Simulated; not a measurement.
**Charge state 0 of Cd_Zn in ZnS (F-43m)**

Aim: the structure, spin and electronic states of Cd_Zn in ZnS (F-43m) with charge 0. The model is a cell of 54 host atoms with 1 Zn taken out and 1 Cd put in.

Calculated with an electronic-structure code; plane-wave PAW DFT, r2SCAN; relaxation and single points of a defect supercell.

### Step 1. Starting point

The cell holds 54 atoms: 26 Zn, 27 S and 1 Cd. Cell: a = 11.435 Å, b = 11.435 Å, c = 11.435 Å, α = 60.0°, β = 60.0°, γ = 60.0°. It derives from ZnS (space group F-43m). Nearest the centre at fractional (0.667, 0.333, 0.667): Cd47 at 0.00 Å, S22 at 2.33 Å, S40 at 2.33 Å, S24 at 2.33 Å, S28 at 2.33 Å, Zn43 at 3.81 Å, Zn35 at 3.81 Å, Zn11 at 3.81 Å.

Known beforehand: the electronic dielectric constant, 6.09, and the static one, 9.21, computed on the host (DFPT, PBEsol, on the r2SCAN cell), and a cell off the functional's own equilibrium shifts the ionic part.

The cell's shortest repeat is 11.4 Å.

### Step 2. Relaxing the atoms, r2SCAN

Each atom starts 0.05 Å or so off its site in a random direction: a symmetric start keeps its symmetry, and would miss off-centre moves and Jahn–Teller distortions. Forces are taken at one point at (¼, ¼, ¼).

File q0.relax/input.yaml:

```yaml
crystal:
  lattice:
    - [0.0, 8.08548368, 8.08548368]
    - [8.08548368, 0.0, 8.08548368]
    - [8.08548368, 8.08548368, 0.0]
  atoms:
    - { symbol: Zn, position: [0.0, 0.0, 0.0] }
    - { symbol: S, position: [0.25, 0.25, 0.25] }
    - { symbol: Zn, position: [0.0, 0.0, 0.33333333] }
    - { symbol: S, position: [0.25, 0.25, 0.58333333] }
    - { symbol: Zn, position: [0.0, 0.0, 0.66666667] }
    - { symbol: S, position: [0.25, 0.25, 0.91666667] }
    - { symbol: Zn, position: [0.0, 0.33333333, 0.0] }
    - { symbol: S, position: [0.25, 0.58333333, 0.25] }
    - { symbol: Zn, position: [0.0, 0.33333333, 0.33333333] }
    - { symbol: S, position: [0.25, 0.58333333, 0.58333333] }
    - { symbol: Zn, position: [0.0, 0.33333333, 0.66666667] }
    - { symbol: S, position: [0.25, 0.58333333, 0.91666667] }
    - { symbol: Zn, position: [0.0, 0.66666667, 0.0] }
    - { symbol: S, position: [0.25, 0.91666667, 0.25] }
    - { symbol: Zn, position: [0.0, 0.66666667, 0.33333333] }
    - { symbol: S, position: [0.25, 0.91666667, 0.58333333] }
    - { symbol: Zn, position: [0.0, 0.66666667, 0.66666667] }
    - { symbol: S, position: [0.25, 0.91666667, 0.91666667] }
    - { symbol: Zn, position: [0.33333333, 0.0, 0.0] }
    - { symbol: S, position: [0.58333333, 0.25, 0.25] }
    - { symbol: Zn, position: [0.33333333, 0.0, 0.33333333] }
    - { symbol: S, position: [0.58333333, 0.25, 0.58333333] }
    - { symbol: Zn, position: [0.33333333, 0.0, 0.66666667] }
    - { symbol: S, position: [0.58333333, 0.25, 0.91666667] }
    - { symbol: Zn, position: [0.33333333, 0.33333333, 0.0] }
    - { symbol: S, position: [0.58333333, 0.58333333, 0.25] }
    - { symbol: Zn, position: [0.33333333, 0.33333333, 0.33333333] }
    - { symbol: S, position: [0.58333333, 0.58333333, 0.58333333] }
    - { symbol: Zn, position: [0.33333333, 0.33333333, 0.66666667] }
    - { symbol: S, position: [0.58333333, 0.58333333, 0.91666667] }
    - { symbol: Zn, position: [0.33333333, 0.66666667, 0.0] }
    - { symbol: S, position: [0.58333333, 0.91666667, 0.25] }
    - { symbol: Zn, position: [0.33333333, 0.66666667, 0.33333333] }
    - { symbol: S, position: [0.58333333, 0.91666667, 0.58333333] }
    - { symbol: Zn, position: [0.33333333, 0.66666667, 0.66666667] }
    - { symbol: S, position: [0.58333333, 0.91666667, 0.91666667] }
    - { symbol: Zn, position: [0.66666667, 0.0, 0.0] }
    - { symbol: S, position: [0.91666667, 0.25, 0.25] }
    - { symbol: Zn, position: [0.66666667, 0.0, 0.33333333] }
    - { symbol: S, position: [0.91666667, 0.25, 0.58333333] }
    - { symbol: Zn, position: [0.66666667, 0.0, 0.66666667] }
    - { symbol: S, position: [0.91666667, 0.25, 0.91666667] }
    - { symbol: Zn, position: [0.66666667, 0.33333333, 0.0] }
    - { symbol: S, position: [0.91666667, 0.58333333, 0.25] }
    - { symbol: Zn, position: [0.66666667, 0.33333333, 0.33333333] }
    - { symbol: S, position: [0.91666667, 0.58333333, 0.58333333] }
    - { symbol: Cd, position: [0.66666667, 0.33333333, 0.66666667] }
    - { symbol: S, position: [0.91666667, 0.58333333, 0.91666667] }
    - { symbol: Zn, position: [0.66666667, 0.66666667, 0.0] }
    - { symbol: S, position: [0.91666667, 0.91666667, 0.25] }
    - { symbol: Zn, position: [0.66666667, 0.66666667, 0.33333333] }
    - { symbol: S, position: [0.91666667, 0.91666667, 0.58333333] }
    - { symbol: Zn, position: [0.66666667, 0.66666667, 0.66666667] }
    - { symbol: S, position: [0.91666667, 0.91666667, 0.91666667] }
  host:
    repeats: [3, 3, 3]
    atoms:
      - { symbol: Zn, position: [0.0, 0.0, 0.0] }
      - { symbol: S, position: [0.75, 0.75, 0.75] }
basis:
  ecutwfc: 500
  xc_grid: 2
hamiltonian:
  xc: r2scan
  pseudopotentials: { kind: paw, paw: { folder: soft_1 } }
kpoints:
  mp_grid: { grid: [1, 1, 1], shift: [0.25, 0.25, 0.25] }
scf:
  occupations: { method: fixed }
  max_iter: 80
output:
  forces: true
  charged_corrections:
    epsilon: 6.09
    static_epsilon: 9.21
    defect_position: [0.666667, 0.333333, 0.666667]
relax:
  f_tol: 0.02
  max_steps: 80
  random_displacement: { amplitude: 0.05, seed: 274 }
checkpoint:
  write: "../q0.relax.run"
  compress: false
  write_wavefunctions: true
  write_every: 100000
```

The run is started by

```console
$ dft run input.yaml --threads 4 --pin off --max-ram 15073MiB --backend cpu --events-out ev --progress --plain --runs-dir out
```

Numbers of over 12 decimals in the logs are rounded to 6 here.

What it wrote:

```text
[... repeated set-up lines and file paths are left out, and long positions are rounded to six places ...]
Engine: dft, aarch64-unknown-linux-gnu
Pseudopotentials: kind: paw
Pseudopotential: Zn, paw, valence charge 12, recommended cutoff 500 eV (meta_gga), soft_1/Zn.paw
Pseudopotential: S, paw, valence charge 6, recommended cutoff 500 eV (meta_gga), soft_1/S.paw
Pseudopotential: Cd, paw, valence charge 20, recommended cutoff 500 eV (meta_gga), soft_1/Cd.paw
Functional definition: r2SCAN
  parameter k0 = 0.174
  parameter k1 = 0.065
  parameter a1 = 4.9479
  exchange = r2scan_x(k0 = k0, k1 = k1, a1 = a1)
  correlation = r2scan_c
Crystal: 54 atoms, lattice volume = 1057.178 Å³
Basis set: ecut = 500 eV, 26813 PW (Γ), exchange–correlation on 180×180×180 points (8 copies of the dense FFT grid, shifted against one another)
Bands: 301, of which v1, the nominal top of the filled ones, is band 247 counted from 1 (246 counted from 0)
Symmetry: 1 space group operations
k-points: 1
Non-local potential: Zn, projectors of the file, l = 0: 2, l = 1: 2, l = 2: 3, l = 3: 1
Non-local potential: S, projectors of the file, l = 0: 2, l = 1: 2, l = 2: 1
Non-local potential: Cd, projectors of the file, l = 0: 3, l = 1: 2, l = 2: 2, l = 3: 1
PAW form: soft (Blöchl's): semilocal exchange-correlation on the pseudo side does not see the compensation charge
PAW frozen core: Zn, regenerated for the run's functional (the file was generated under x = pbe(κ = 0.804, μ = 0.219515), c = pbe(β = 0.066725))
PAW frozen core: S, regenerated for the run's functional (the file was generated under x = pbe(κ = 0.804, μ = 0.219515), c = pbe(β = 0.066725))
PAW frozen core: Cd, regenerated for the run's functional (the file was generated under x = pbe(κ = 0.804, μ = 0.219515), c = pbe(β = 0.066725))
PAW one-centre angular grid: Zn, 590 points (default); XC on 160 Gauss nodes
PAW one-centre angular grid: S, 302 points (default); XC on 160 Gauss nodes
PAW one-centre angular grid: Cd, 590 points (default); XC on 160 Gauss nodes
Initial density: superposition of atomic densities (chi_scale 0.1, normalization cell, long waves kept (reshape's long-wave potential 0.07 eV rms))
Initial wavefunctions: pseudopotential atomic-orbital guess
Functional: x = r2scan, c = r2scan; τ floored in thin density (d = 2e-4 eV/Å³)
SCF iter   1: F=—  HF=-119242.941555 eV  |F-HF|=—  |Δ(HF+E_count)|=         —  Δρ=5.25e-2  dr2=1.66e1  dr2_τ=4.49e-1  ethr=3.10e-3  ⟨swp⟩=5.0  Hψ=1098  notcnv=0  defer=50
preconditioner: auto → Resta (q_TF=auto, 2.403 Å⁻¹)  ε∞=5.4  [insulator: Δε(μ)=3.246 eV  Ē_g=11.974 eV  n_scr=258 (ndim 8)  ℏωp=25.2 eV  f_vac=0.000  ε∞_Penn≈5.4]
SCF iter   2: F=—  HF=-119241.270192 eV  |F-HF|=—  |Δ(HF+E_count)|=    1.67e0  Δρ=1.88e-2  dr2=3.15e0  dr2_τ=5.03e-2  ethr=3.10e-3  ⟨swp⟩=2.0  Hψ=554  notcnv=0  defer=50
SCF iter   3: F=—  HF=-119241.481755 eV  |F-HF|=—  |Δ(HF+E_count)|=   2.12e-1  Δρ=1.30e-2  dr2=1.18e0  dr2_τ=1.33e-2  ethr=6.37e-4  ⟨swp⟩=2.0  Hψ=468  notcnv=0  defer=52
SCF iter   4: F=—  HF=-119241.398384 eV  |F-HF|=—  |Δ(HF+E_count)|=   8.34e-2  Δρ=3.66e-3  dr2=9.12e-2  dr2_τ=1.55e-3  ethr=2.39e-4  ⟨swp⟩=2.0  Hψ=550  notcnv=0  defer=51
SCF iter   5: F=—  HF=-119241.422092 eV  |F-HF|=—  |Δ(HF+E_count)|=   2.37e-2  Δρ=1.07e-3  dr2=9.69e-3  dr2_τ=5.20e-4  ethr=1.85e-5  ⟨swp⟩=2.0  Hψ=504  notcnv=0  defer=52
SCF iter   6: F=—  HF=-119241.421749 eV  |F-HF|=—  |Δ(HF+E_count)|=   3.44e-4  Δρ=4.19e-4  dr2=1.13e-3  dr2_τ=2.47e-5  ethr=1.96e-6  ⟨swp⟩=3.0  Hψ=582  notcnv=0  defer=52
SCF iter   7: F=—  HF=-119241.422300 eV  |F-HF|=—  |Δ(HF+E_count)|=   5.52e-4  Δρ=2.33e-4  dr2=3.71e-4  dr2_τ=4.67e-6  ethr=2.29e-7  ⟨swp⟩=2.0  Hψ=502  notcnv=0  defer=52
SCF iter   8: F=—  HF=-119241.422255 eV  |F-HF|=—  |Δ(HF+E_count)|=   4.50e-5  Δρ=1.41e-4  dr2=1.09e-4  dr2_τ=3.27e-6  ethr=7.51e-8  ⟨swp⟩=2.0  Hψ=472  notcnv=0  defer=52
SCF iter   9: F=-119241.422225 eV  HF=-119241.422225 eV  |F-HF|=3.71e-8  |Δ(HF+E_count)|=   2.99e-5  Δρ=4.46e-5  dr2=9.39e-6  dr2_τ=9.47e-8  ethr=2.02e-9  ⟨swp⟩=4.0  Hψ=1272  notcnv=0
SCF 1 converged in 9 iterations: F = -119241.422225 eV  dr2 = 9.39e-6
  greatest PAW one-centre occupation: 1.002 electrons in one spin orbital (limit 2), on the Cd atom at site 46 (counted from 0), in its partial waves of l = 0
relax step   1: F+E_penalty+E_count = -119241.42222535 eV  Δ(F+E_penalty+E_count) = +0.000e0 eV  max|allowed force component| = 1.615e0 eV/Å  Δτ_max = 0.0000 Å  (9 SCF iters, dr2 threshold 1.00e-5 eV, accepted)
[... the SCF cycles and remarks between the steps are left out from here to the last step ...]
relax step   2: F+E_penalty+E_count = -119242.39061359 eV  Δ(F+E_penalty+E_count) = -9.684e-1 eV  max|allowed force component| = 3.585e-1 eV/Å  Δτ_max = 0.1631 Å  (6 SCF iters, dr2 threshold 1.00e-4 eV, accepted)
relax step   3: F+E_penalty+E_count = -119242.50963510 eV  Δ(F+E_penalty+E_count) = -1.190e-1 eV  max|allowed force component| = 4.273e-1 eV/Å  Δτ_max = 0.2000 Å  (7 SCF iters, dr2 threshold 8.03e-6 eV, accepted)
relax step   4: F+E_penalty+E_count = -119242.56274710 eV  Δ(F+E_penalty+E_count) = -5.311e-2 eV  max|allowed force component| = 3.111e-2 eV/Å  Δτ_max = 0.1882 Å  (7 SCF iters, dr2 threshold 1.14e-5 eV, accepted)
relax step   5: F+E_penalty+E_count = -119242.53361319 eV  Δ(F+E_penalty+E_count) = +2.913e-2 eV  max|allowed force component| = 8.778e-2 eV/Å  Δτ_max = 0.0523 Å  (8 SCF iters, rejected (line search))
SCF iter   1: F=—  HF=-119242.449773 eV  |F-HF|=—  |Δ(HF+E_count)|=         —  Δρ=1.68e-3  dr2=1.94e-2  dr2_τ=1.91e-1  ethr=3.74e-5  ⟨swp⟩=6.0  Hψ=765  notcnv=0  defer=52
SCF iter   2: F=—  HF=-119242.562662 eV  |F-HF|=—  |Δ(HF+E_count)|=   1.13e-1  Δρ=8.02e-4  dr2=3.03e-3  dr2_τ=1.95e-4  ethr=3.92e-6  ⟨swp⟩=4.0  Hψ=798  notcnv=0  defer=52
SCF iter   3: F=—  HF=-119242.563050 eV  |F-HF|=—  |Δ(HF+E_count)|=   3.89e-4  Δρ=2.87e-4  dr2=4.86e-4  dr2_τ=3.18e-5  ethr=6.14e-7  ⟨swp⟩=2.0  Hψ=432  notcnv=0  defer=52
SCF iter   4: F=—  HF=-119242.563282 eV  |F-HF|=—  |Δ(HF+E_count)|=   2.31e-4  Δρ=7.16e-5  dr2=4.61e-5  dr2_τ=1.42e-6  ethr=9.83e-8  ⟨swp⟩=2.0  Hψ=500  notcnv=0  defer=52
SCF iter   5: F=—  HF=-119242.564018 eV  |F-HF|=—  |Δ(HF+E_count)|=   7.37e-4  Δρ=4.50e-5  dr2=1.62e-5  dr2_τ=2.76e-7  ethr=9.33e-9  ⟨swp⟩=2.0  Hψ=499  notcnv=0  defer=49
SCF iter   6: F=—  HF=-119242.564016 eV  |F-HF|=—  |Δ(HF+E_count)|=   2.51e-6  Δρ=1.48e-5  dr2=2.46e-6  dr2_τ=3.16e-8  ethr=3.28e-9  ⟨swp⟩=2.0  Hψ=469  notcnv=0  defer=49
SCF iter   7: F=—  HF=-119242.564016 eV  |F-HF|=—  |Δ(HF+E_count)|=   4.65e-7  Δρ=4.17e-6  dr2=1.68e-7  dr2_τ=7.26e-9  ethr=4.98e-10  ⟨swp⟩=2.0  Hψ=499  notcnv=0  defer=49
SCF iter   8: F=-119242.564016 eV  HF=-119242.564016 eV  |F-HF|=1.46e-10  |Δ(HF+E_count)|=   1.45e-8  Δρ=1.40e-6  dr2=2.28e-8  dr2_τ=4.25e-10  ethr=2.02e-11  ⟨swp⟩=5.0  Hψ=1194  notcnv=0
SCF 6 converged in 8 iterations: F = -119242.564016 eV  dr2 = 2.28e-8
relax step   6: F+E_penalty+E_count = -119242.56401629 eV  Δ(F+E_penalty+E_count) = -1.269e-3 eV  max|allowed force component| = 1.062e-2 eV/Å  Δτ_max = 0.0165 Å  (8 SCF iters, accepted)
NSCF: frozen V_eff on 1 k-points
the band table was solved once a step of the walk had ended and its energy, with any forces and stress, was formed, with the checks that follow a solve (1310 applications of the Hamiltonian). They found nothing against the state; [...]
iter 1 solved again at ethr=4.64e-12 eV; its pass at ethr=3.10e-3 eV (dr2=2.29e-8 eV) is discarded
SCF iter   1: F=—  HF=-119242.564016 eV  |F-HF|=—  |Δ(HF+E_count)|=         —  Δρ=1.40e-6  dr2=2.28e-8  dr2_τ=4.26e-10  ethr=4.64e-12  ⟨swp⟩=2.0  Hψ=1086  notcnv=0
SCF iter   2: F=-119242.564016 eV  HF=-119242.564016 eV  |F-HF|=1.57e-9  |Δ(HF+E_count)|=   2.94e-9  Δρ=8.27e-7  dr2=9.70e-9  dr2_τ=1.46e-10  ethr=4.62e-12  ⟨swp⟩=3.0  Hψ=799  notcnv=0
SCF 7 converged in 2 iterations: F = -119242.564016 eV  dr2 = 9.70e-9
NSCF: frozen V_eff on 1 k-points
the band table was solved once a step of the walk had ended and its energy, with any forces and stress, was formed, with the checks that follow a solve (909 applications of the Hamiltonian). They found nothing against the state; [...]
SCF converged after 2 iterations
Free energy (F): -119242.564016 eV
Harris-Foulkes:  -119242.564016 eV  (|F-HF|=1.57e-9)
Internal energy: -119242.564016 eV  (E = F + TS)
E sigma→0 (E₀):  -119242.564016 eV
Fermi energy:    5.743336 eV
--- Per-component energies (eV) ---
  E_band       = -520.866028
  E_kinetic    = 7111.313989
  E_local      = -63033.139850  (includes V_loc(G=0)·N_el)
  E_nonlocal   = 22537.569639
  E_hartree    = 24415.456949
  E_xc         = -4240.397349
  E_vxc        = -3964.912156  (∫ρ·V_xc dr)
  E_paw        = -70607.828891  (= ΣΔE_a)
  E_vpaw       = -12198.929408  (= ΣTr[D̂ρ^β])
  E_aug_tail   = 0.001812  (compensation charges beyond the density's cutoff)
  E_vtau       = 196.316153  (kinetic-family band-sum trace: ∫τ·v_τ [+ j·A + Jᵃ·Aᵃ] dr)
  E_ewald      = -35417.263810
  E_core_change = -8.276505  (= ΣΔE_core)
  E_smearing   = -0.000000  (= −TS)
  E_closure    = 0.000000  (closes the sum)
  Σ components = -119242.564016   (vs F -119242.564016, Δ=0.00e0)
--- Forces (eV/Å), atoms counted from 1 ---
  atom   1  Zn    -0.00163541     0.00090769     0.00150248
  atom   2  S     -0.00452521     0.00230563     0.00026051
  [... 8 atoms left out ...]
  atom  11  Zn    -0.00044445    -0.00190244     0.00125737
  [... 10 atoms left out ...]
  atom  22  S      0.00069295    -0.00028481     0.01063139
  [... 1 atom left out ...]
  atom  24  S      0.00359292     0.00822633     0.00534043
  atom  25  Zn     0.00271995     0.00158948     0.00148006
  [... 2 atoms left out ...]
  atom  28  S     -0.00020767    -0.00604136     0.00131153
  [... 6 atoms left out ...]
  atom  35  Zn    -0.00144741     0.00144616    -0.00158370
  [... 4 atoms left out ...]
  atom  40  S      0.00692782    -0.00048665    -0.00116688
  [... 2 atoms left out ...]
  atom  43  Zn    -0.00173533    -0.00152973    -0.00549839
  [... 3 atoms left out ...]
  atom  47  Cd    -0.00186863    -0.00055549     0.00161734
  [... 5 atoms left out ...]
  atom  53  Zn    -0.00254053     0.00355988     0.00105831
  [... 1 atom left out ...]
  max |Σ_I F_I| component: 1.05e-3 eV/Å
--- Band table (eV) ---
  k-point 0: bands = ["-98.3962", "-58.5518", "-58.5501", "-58.5500", [... 293 left out ...] "12.8697", "13.0632", "13.0634", "13.1069"]
--- Relaxed structure (6 steps of the walk, 5 accepted, 0 SCFs on fresh bases) ---
  F+E_penalty+E_count = -119242.56401629 eV   max|allowed force component| = 1.062e-2 eV/Å
  atoms:
    - { symbol: Zn, position: [-0.000499, 7.738714949845774e-5, -0.000180] }
    - { symbol: S, position: [0.250081, 0.249976, 0.250413] }
    [... 8 atoms left out ...]
    - { symbol: Zn, position: [0.001512, 0.333851, 0.667072] }
    [... 10 atoms left out ...]
    - { symbol: S, position: [0.576890, 0.243863, 0.577252] }
    [... 1 atom left out ...]
    - { symbol: S, position: [0.578151, 0.245197, 0.932424] }
    - { symbol: Zn, position: [0.330345, 0.333534, 0.002161] }
    [... 2 atoms left out ...]
    - { symbol: S, position: [0.578213, 0.599097, 0.578523] }
    [... 6 atoms left out ...]
    - { symbol: Zn, position: [0.330315, 0.669005, 0.666715] }
    [... 4 atoms left out ...]
    - { symbol: S, position: [0.932184, 0.245196, 0.578422] }
    [... 2 atoms left out ...]
    - { symbol: Zn, position: [0.666811, 0.333899, 0.001773] }
    [... 3 atoms left out ...]
    - { symbol: Cd, position: [0.665342, 0.332302, 0.665658] }
    [... 5 atoms left out ...]
    - { symbol: Zn, position: [0.666712, 0.668684, 0.667038] }
    [... 1 atom left out ...]
```

It took 2.6 min on 4 threads of Arm Neoverse V2, shared host; peak memory 2.9 GiB.

Step by step:

```
step  energy less that of the first step (eV)  largest force component (eV/Å)
   1                                   0.0000                          1.6151
   2                                  -0.9684                          0.3585
   3                                  -1.0874                          0.4273
   4                                  -1.1405                          0.0311
   5                                  -1.1114                          0.0878
   6                                  -1.1418                          0.0106
```

Relaxation step 5 was tried and not accepted.

The atoms that moved most (Å, from the sites as typed, ahead of the random displacement, the mean shift of all atoms taken out):

```
atom      dx      dy      dz  length
 S22  -0.099  -0.099  -0.100   0.172
 S40  -0.079   0.088   0.088   0.148
 S24   0.088   0.088  -0.079   0.148
 S28   0.088  -0.078   0.087   0.146
Zn41  -0.028   0.005  -0.028   0.040
Zn29   0.004  -0.027  -0.028   0.039
Zn45  -0.028  -0.027   0.004   0.039
Cd47  -0.017  -0.016  -0.018   0.029
```

The largest force component ends at 0.0106 eV/Å, within the tolerance of 0.02 eV/Å. The energy fell by 1.14 eV, counted from the randomly displaced start.

Neighbours of Cd47 at the end:

```
atom  distance (Å)
 S22         2.477
 S24         2.491
 S28         2.491
 S40         2.492
Zn41         3.827
Zn29         3.827
Zn45         3.827
 Zn5         3.839
Zn37         3.839
Zn25         3.839
 Zn9         3.840
Zn51         3.840
Zn35         3.841
Zn43         3.861
Zn11         3.861
Zn53         3.862
```

[end of part 1 of 2]

[Logs are printed without paths, hosts, clocks, repeated set-up lines and the standing remarks that a program may print on its own settings, such as how far it seeks lower states.]

[Hosts, paths, dates, database ids (printed as entryN), source tags and the programs' standing remarks are cut or masked in the printed files.]

[A defect's name tells the site on which it was built; relaxed atoms can leave that site.]

[For some hosts the program warned that the k-mesh of the response run may be too coarse for force constants and the static dielectric constant; such warnings are not shown here.]
